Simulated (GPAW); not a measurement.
**Cost against accuracy in the optics of TiO2 (Anatase)**

Settings are changed, step by step, from a base run on TiO2 (Anatase).

Program: GPAW 26.7.0. Level of theory: DFT, PBE, plane-wave PAW (GPAW data sets), scalar-relativistic, RPA, optical limit. Results are calculated unless marked as measured.

### 1. The starting structure

The structure is tetragonal, space group I4_1/amd (No. 141). The conventional cell has a = 3.784 Å, b = 3.784 Å, c = 9.515 Å, α = 90.00°, β = 90.00°, γ = 90.00°. Nearest to Ti lie 6 O at 1.93 to 1.98 Å. Nearest to O lie 3 Ti at 1.93 to 1.98 Å. Farther neighbours and most contacts between anions are not listed.

### 2. Ground state

The self-consistent density comes first; it also tells whether there is a gap, which decides the occupations and the need for a Drude term.

This step: DFT, PBE, plane-wave PAW (GPAW data sets), scalar-relativistic, ground state (GPAW 26.7.0).

File gs.py:

```python
from ase import Atoms
from ase.dft.bandgap import bandgap
from gpaw import GPAW, PW, FermiDirac

atoms = Atoms(['Ti', 'Ti', 'O', 'O', 'O', 'O'],
              cell=[[-1.892100000000, 1.892100000000, 4.757300000000],
                    [1.892100000000, -1.892100000000, 4.757300000000],
                    [1.892100000000, 1.892100000000, -4.757300000000]],
              scaled_positions=[[0.750000000000, 0.250000000000, 0.500000000000],
                                [0.000000000000, 0.000000000000, 0.000000000000],
                                [0.791900000000, 0.791900000000, 0.000000000000],
                                [0.541900000000, 0.041900000000, 0.500000000000],
                                [0.958100000000, 0.458100000000, 0.500000000000],
                                [0.208100000000, 0.208100000000, 0.000000000000]],
              pbc=[True, True, True])
atoms.calc = GPAW(mode=PW(400), xc='PBE', kpts={'size': (8, 8, 8), 'gamma': True},
                  occupations=FermiDirac(0.05), maxiter=150, txt='gs.txt')
print('energy (eV)', atoms.get_potential_energy())
print('Fermi level (eV)', atoms.calc.get_fermi_level())
print('valence electrons', atoms.calc.get_number_of_electrons())
print('gap (eV)', bandgap(atoms.calc, output=None)[0])
print('direct gap (eV)', bandgap(atoms.calc, direct=True, output=None)[0])
atoms.calc.write('gs.gpw')
```

Command:

```bash
> OMP_NUM_THREADS=1 python gs.py
```

Numbers of over 12 decimals in the logs are rounded to 6 here.

Log:

```text
__  _  _
 | _ |_)|_||  |
 |__||  | ||/\| - 26.7.0

Versions:
  Python: 3.12.14
  ASE:    3.29.0
  Numpy:  2.5.5
  Scipy:  1.18.1
  Libxc:  7.0.0

Input parameters:
  mode=PW(ecut=400.0),
  kpts=MonkhorstPack(size=(8, 8, 8), gamma=True),
  maxiter=150,
  occupations=Occupations(name='fermi-dirac', width=0.05, fixmagmom=False),
  xc=XC(name='PBE')

Diagonalizing LCAO Hamiltonian
Converting LCAO to pw mode

       O

[...]
|         31 |         9.519 |     0.000 |
|         32 |        10.524 |     0.000 |

Gap: 2.196 eV
Transition (v -> c):
  (s=0, k=15, n=23, [0.38, -0.38, 0.00]) -> (s=0, k=0, n=24, [0.00, 0.00, 0.00])
Direct/indirect transitions are different
Direct gap: 2.490 eV
Transition at: (s=0, k=34, n=23, [0.38, 0.38, -0.38])

--- standard output ---
energy (eV) -44.796908
Fermi level (eV) 5.151466
valence electrons 48.0
gap (eV) 2.196176
direct gap (eV) 2.489856
[key lines of the parts left out:]
Converged in 11 steps
Free energy:     -44.796908
dipole moment: (-26.740784, -6.892856, 11.579520)  # |e|*Ang
```

It took 85 s on 1 thread of Arm Neoverse V2, shared host; peak memory 0.22 GiB.

Read-outs, printed or worked out from the files:

| Quantity | Value |
| --- | --- |
| energy | -44.80 eV |
| Fermi energy | 5.151 eV |
| gap on the k-mesh | 2.196 eV |
| direct gap on the mesh | 2.490 eV |
| electrons | 48 |

There is a gap, 2.20 eV on this mesh (points off the mesh can give less), so no carriers' term is needed.

### 3. Bands for the response

At the fixed density, many empty bands are solved on the mesh of the response, since the spectrum sums over them.

This step: DFT, PBE, plane-wave PAW (GPAW data sets), scalar-relativistic, bands at fixed density (GPAW 26.7.0).

File nscf.py:

```python
from ase.dft.bandgap import bandgap
from gpaw import GPAW, FermiDirac

calc = GPAW('gs.gpw').fixed_density(kpts={'size': (10, 10, 10), 'gamma': True}, nbands=54, convergence={'bands': 48},
                                    occupations=FermiDirac(0.001), txt='nscf.txt')
print('gap (eV)', bandgap(calc, output=None)[0])
print('direct gap (eV)', bandgap(calc, direct=True, output=None)[0])
print('top band over the Fermi level (eV)', min(calc.get_eigenvalues(kpt=k)[47] for k in range(len(calc.get_ibz_k_points()))) - calc.get_fermi_level())
calc.write('full.gpw', mode='all')
```

Command:

```bash
> OMP_NUM_THREADS=1 python nscf.py
```

Log:

```text
Diagonalizing LCAO Hamiltonian
Converting LCAO to pw mode
convergence criteria:
- Maximum integral of absolute [eigenst]ate change: 4e-08 eV^2 / valence electron
maximum number of iterations: 150

SCF iterations
|iter     |      energy | eigst |  dens |
|iter:   1||             | +2.30 |       |
|iter:   2||             | +1.23 |       |
|iter:   3||             | -0.04 |       |
[...]
|iter:   9||             | -6.35 |       |
|iter:  10||             | -7.31 |       |
|iter:  11||             | -7.94c|       |
SCF steps: 11
  __  _  _
 | _ |_)|_||  |
 |__||  | ||/\| - 26.7.0

Versions:
  Python: 3.12.14
  ASE:    3.29.0
  Numpy:  2.5.5
  Scipy:  1.18.1
  Libxc:  7.0.0

Input parameters:
  mode=PW(ecut=400.0),
  convergence={'bands': 48},
  gpts=array([27, 27, 27]),
  kpts=MonkhorstPack(size=(10, 10, 10), gamma=True),
  maxiter=150,
  nbands=54,
  occupations=Occupations(name='fermi-dirac', width=0.001, fixmagmom=False),
  parallel={},
  xc=XC(name='PBE')

--- standard output ---
gap (eV) 2.168666
direct gap (eV) 2.473707
top band over the Fermi level (eV) 20.300278
```

The job ended after 3.2 min (1 thread; peak memory 0.33 GiB).

This step gave:

- gap on the k-mesh: 2.169 eV
- direct gap on the mesh: 2.474 eV

### 4. Dielectric function, RPA

Transitions between filled and empty bands, summed over the zone, give the optical response, so mesh, band count and broadening shape it.

The induced potential is part of this response.

This step: DFT, PBE, plane-wave PAW (GPAW data sets), scalar-relativistic, RPA, optical limit (GPAW 26.7.0).

File df.py:

```python
from gpaw.response.df import DielectricFunction

df = DielectricFunction('full.gpw', frequencies={'type': 'nonlinear', 'domega0': 0.03, 'omega2': 8},
                        ecut=50,
                        eta=0.15,
                        nbands=48,
                        txt='df.txt')
for direction in ['x', 'z']:
    df.get_dielectric_function(xc='RPA', direction=direction, filename=f'df_{direction}.csv')
```

Command:

```bash
> OMP_NUM_THREADS=1 python df.py
```

Log:

```text
Using integrator: PointIntegrator
NonLinearFrequencyDescriptor(from 0.000 to 80.325 eV, 520 points)
Nonperiodic BCs:  [False False False]
Using integrator: PointIntegrator
NonLinearFrequencyDescriptor(from 0.000 to 80.325 eV, 520 points)
Nonperiodic BCs:  [False False False]

Calculating chi0 body with:
    Ground state adapter containing:
    Number of spins: 1
    Number of kpoints: 1000
    Number of irreducible kpoints: 102
    Number of completely occupied states: 24
    Number of partially occupied states: 24

    Linear response parametrization:
    q_c: [0.0, 0.0, 0.0]
[...]
Calculating chi0 optical extensions with:
    Ground state adapter containing:
    Number of spins: 1
    Number of kpoints: 1000
    Number of irreducible kpoints: 102
    Number of completely occupied states: 24
    Number of partially occupied states: 24

    Linear response parametrization:
    Number of frequency points: 520
    Planewave cutoff: 50.0
    Number of bands: 48
    Number of planewaves: 53
    Broadening (eta): 0.15
Integrating chi0 head and wings.

Symmetries of q_c:
    Direct symmetries (Uq -> q): 8
    Indirect symmetries (TUq -> q): 8
In total 16 allowed symmetries.

102 groups of equivalent kpoints. 89.8% reduction.

Integral kind: spectral function wings
```

It took 46 s on 1 thread; peak memory 0.3 GiB.

Read-outs, printed or worked out from the files:

```
electronic dielectric constant ε∞, mean over x, y and z (by symmetry where fewer were run) : 5.929
```

The Im ε has structure finer than the step of the table below, so its rows give means over 0.5 eV, whole bins alone (the curve runs from 0 to 20.2 eV). Peaks (eV: height): E ∥ x 4.20: 8.07, 4.98: 8.24, 7.38: 6.18; E ∥ z 3.55: 6.87, 4.24: 7.27, 5.87: 4.19, 8.15: 8.02.

Sum at mesh points, not converged in k; values under the direct gap are tails of Lorentzian lines. Im ε against photon energy; means over each step:

```
photon energy (eV)   E ∥ x   E ∥ z
               0.5  0.0344  0.0262
               1.0  0.0770  0.0576
               1.5   0.144   0.103
               2.0   0.308   0.184
               2.5    1.20   0.395
               3.0    2.76    1.67
               3.5    5.18    6.15
               4.0    7.65    6.18
               4.5    7.07    5.62
               5.0    7.75    3.48
               5.5    5.71    3.13
               6.0    4.25    3.71
               6.5    5.11    3.14
               7.0    5.48    4.41
               7.5    5.50    6.58
               8.0    3.74    7.71
               8.5    2.89    6.66
               9.0    2.70    5.98
               9.5    2.00    3.93
              10.0    1.54    2.04
              10.5    1.28    1.23
              11.0    1.11   0.859
              11.5    1.05   0.676
              12.0    1.09   0.683
              12.5   0.972   0.643
              13.0   0.870   0.644
              13.5   0.868   0.887
              14.0   0.874   0.856
              14.5   0.888    1.01
              15.0   0.979    1.17
              15.5    1.09    1.03
              16.0    1.03   0.885
              16.5    1.11   0.921
              17.0    1.02   0.917
              17.5    1.01   0.945
              18.0   0.893   0.847
              18.5   0.857   0.903
              19.0   0.920   0.885
              19.5    1.00    1.03
```

### 5. Coarser mesh, 6×6×6

The spectrum is a sum over the zone, so the mesh is the first thing to converge.

This step: DFT, PBE, plane-wave PAW (GPAW data sets), scalar-relativistic, bands at fixed density (GPAW 26.7.0).

nscf.py: that of step 3 with these lines changed.

```diff
@@ -3,3 +3,3 @@
 
-calc = GPAW('gs.gpw').fixed_density(kpts={'size': (10, 10, 10), 'gamma': True}, nbands=54, convergence={'bands': 48},
+calc = GPAW('gs.gpw').fixed_density(kpts={'size': (6, 6, 6), 'gamma': True}, nbands=54, convergence={'bands': 48},
                                     occupations=FermiDirac(0.001), txt='nscf.txt')
```

Command:

```bash
> OMP_NUM_THREADS=1 python nscf.py
```

Log:

```text
Diagonalizing LCAO Hamiltonian
Converting LCAO to pw mode
convergence criteria:
- Maximum integral of absolute [eigenst]ate change: 4e-08 eV^2 / valence electron
maximum number of iterations: 150

SCF iterations
|iter     |      energy | eigst |  dens |
|iter:   1||             | +2.30 |       |
|iter:   2||             | +1.23 |       |
|iter:   3||             | -0.06 |       |
[...]
|iter:   9||             | -6.47 |       |
|iter:  10||             | -7.38 |       |
|iter:  11||             | -8.00c|       |
SCF steps: 11
  __  _  _
 | _ |_)|_||  |
 |__||  | ||/\| - 26.7.0

Versions:
  Python: 3.12.14
  ASE:    3.29.0
  Numpy:  2.5.5
  Scipy:  1.18.1
  Libxc:  7.0.0

Input parameters:
  mode=PW(ecut=400.0),
  convergence={'bands': 48},
  gpts=array([27, 27, 27]),
  kpts=MonkhorstPack(size=(6, 6, 6), gamma=True),
  maxiter=150,
  nbands=54,
  occupations=Occupations(name='fermi-dirac', width=0.001, fixmagmom=False),
  parallel={},
  xc=XC(name='PBE')

--- standard output ---
gap (eV) 2.202405
direct gap (eV) 2.481873
top band over the Fermi level (eV) 20.300278
```

It took 57 s on 1 thread; peak memory 0.22 GiB.

Numbers from this step:

- gap on the k-mesh: 2.202 eV
- direct gap on the mesh: 2.482 eV

Against step 3 (now k-mesh 6×6×6), the gap on the k-mesh goes from 2.17 to 2.20 eV. The gap moves the expected way: the denser mesh comes nearer the band edges.

### 6. Dielectric function on the coarser mesh, 6×6×6

This step: DFT, PBE, plane-wave PAW (GPAW data sets), scalar-relativistic, RPA, optical limit (GPAW 26.7.0).

df.py: that of step 4 with these lines changed.

```diff
@@ -7,3 +7,3 @@
                         txt='df.txt')
-for direction in ['x', 'z']:
+for direction in ['x']:
     df.get_dielectric_function(xc='RPA', direction=direction, filename=f'df_{direction}.csv')
```

Command:

```bash
> OMP_NUM_THREADS=1 python df.py
```

Log:

```text
Using integrator: PointIntegrator
NonLinearFrequencyDescriptor(from 0.000 to 80.325 eV, 520 points)
Nonperiodic BCs:  [False False False]
Using integrator: PointIntegrator
NonLinearFrequencyDescriptor(from 0.000 to 80.325 eV, 520 points)
Nonperiodic BCs:  [False False False]

Calculating chi0 body with:
    Ground state adapter containing:
    Number of spins: 1
    Number of kpoints: 216
    Number of irreducible kpoints: 30
    Number of completely occupied states: 24
    Number of partially occupied states: 24

    Linear response parametrization:
    q_c: [0.0, 0.0, 0.0]
[...]
Calculating chi0 optical extensions with:
    Ground state adapter containing:
    Number of spins: 1
    Number of kpoints: 216
    Number of irreducible kpoints: 30
    Number of completely occupied states: 24
    Number of partially occupied states: 24

    Linear response parametrization:
    Number of frequency points: 520
    Planewave cutoff: 50.0
    Number of bands: 48
    Number of planewaves: 53
    Broadening (eta): 0.15
Integrating chi0 head and wings.

Symmetries of q_c:
    Direct symmetries (Uq -> q): 8
    Indirect symmetries (TUq -> q): 8
In total 16 allowed symmetries.

30 groups of equivalent kpoints. 86.111111% reduction.

Integral kind: spectral function wings
```

Wall time 15 s (1 thread); peak memory 0.29 GiB.

Read-outs, printed or worked out from the files:

| Quantity | Value |
| --- | --- |
| electronic dielectric constant ε∞ along x | 6.095 |

The sum runs over mesh points 0.39 Å⁻¹ apart with no interpolation, so peaks are partly noise of the mesh and static values carry its error.

The Im ε has structure finer than the step of the table below, so its rows give means over 0.5 eV, whole bins alone (the curve runs from 0 to 20.2 eV). Peaks (eV: height): base run 4.20: 8.07, 4.98: 8.24, 7.38: 6.18; dielectric function on the coarser mesh, 6×6×6 4.75: 8.64, 6.76: 7.01, 8.21: 5.08.

The runs together. Im ε against photon energy; means over each step:

```
photon energy (eV)  base run  dielectric function on the coarser mesh, 6×6×6
               0.5    0.0344                                          0.0349
               1.0    0.0770                                          0.0787
               1.5     0.144                                           0.151
               2.0     0.308                                           0.357
               2.5      1.20                                            1.47
               3.0      2.76                                            2.47
               3.5      5.18                                            5.18
               4.0      7.65                                            7.03
               4.5      7.07                                            7.59
               5.0      7.75                                            7.78
               5.5      5.71                                            5.75
               6.0      4.25                                            4.26
               6.5      5.11                                            5.61
               7.0      5.48                                            5.49
               7.5      5.50                                            3.93
               8.0      3.74                                            4.40
               8.5      2.89                                            3.59
               9.0      2.70                                            2.64
               9.5      2.00                                            1.63
              10.0      1.54                                            1.59
              10.5      1.28                                            1.33
              11.0      1.11                                            1.13
              11.5      1.05                                            1.00
              12.0      1.09                                            1.11
              12.5     0.972                                           0.964
              13.0     0.870                                           0.866
              13.5     0.868                                           0.895
              14.0     0.874                                           0.828
              14.5     0.888                                           0.952
              15.0     0.979                                           0.936
              15.5      1.09                                            1.09
              16.0      1.03                                            1.05
              16.5      1.11                                            1.14
              17.0      1.02                                           0.967
              17.5      1.01                                           0.989
              18.0     0.893                                           0.975
              18.5     0.857                                           0.867
              19.0     0.920                                           0.876
              19.5      1.00                                           0.958
```

ε∞ along x hardly moves (6.093 to 6.095), in 30 % of the base run's time with the bands' step included (this step alone took 15 s, against 46 s). The two runs hold different numbers of directions, so their times don't compare closely.

### 7. What came out

| Property | Result |
| --- | --- |
| electronic dielectric constant ε∞, mean over x, y and z (by symmetry where fewer were run) (RPA) | 5.93 |

In words: ε∞ changes by under 1 % in “dielectric function on the coarser mesh, 6×6×6, E ∥ x”. On the mesh the gap is 2.17 eV and the least direct gap 2.47 eV, so on this mesh the band edges lie at different points. Excitons and phonon-assisted transitions are missing; PBE gaps are as a rule too small, which pulls the onset down and ε∞ up. The curves end at 20 eV, about where the summed bands run out. In this version of GPAW the matrix elements of the optical limit are incomplete, which can lower ε − 1 by up to a tenth where first-row anions or d states rule, and shift it by more in d metals. In the base run the sum runs over mesh points 0.23 Å⁻¹ apart with no interpolation, so peaks are partly noise of the mesh and static values carry its error.

[Machine, clock and banner lines and Python warnings are left out of the logs.]

[Logs are printed without paths, hosts, clocks, repeated set-up lines and the standing remarks that a program may print on its own settings, such as how far it seeks lower states.]

[Hosts, paths, dates, database ids (printed as entryN), source tags and the programs' standing remarks are cut or masked in the printed files.]
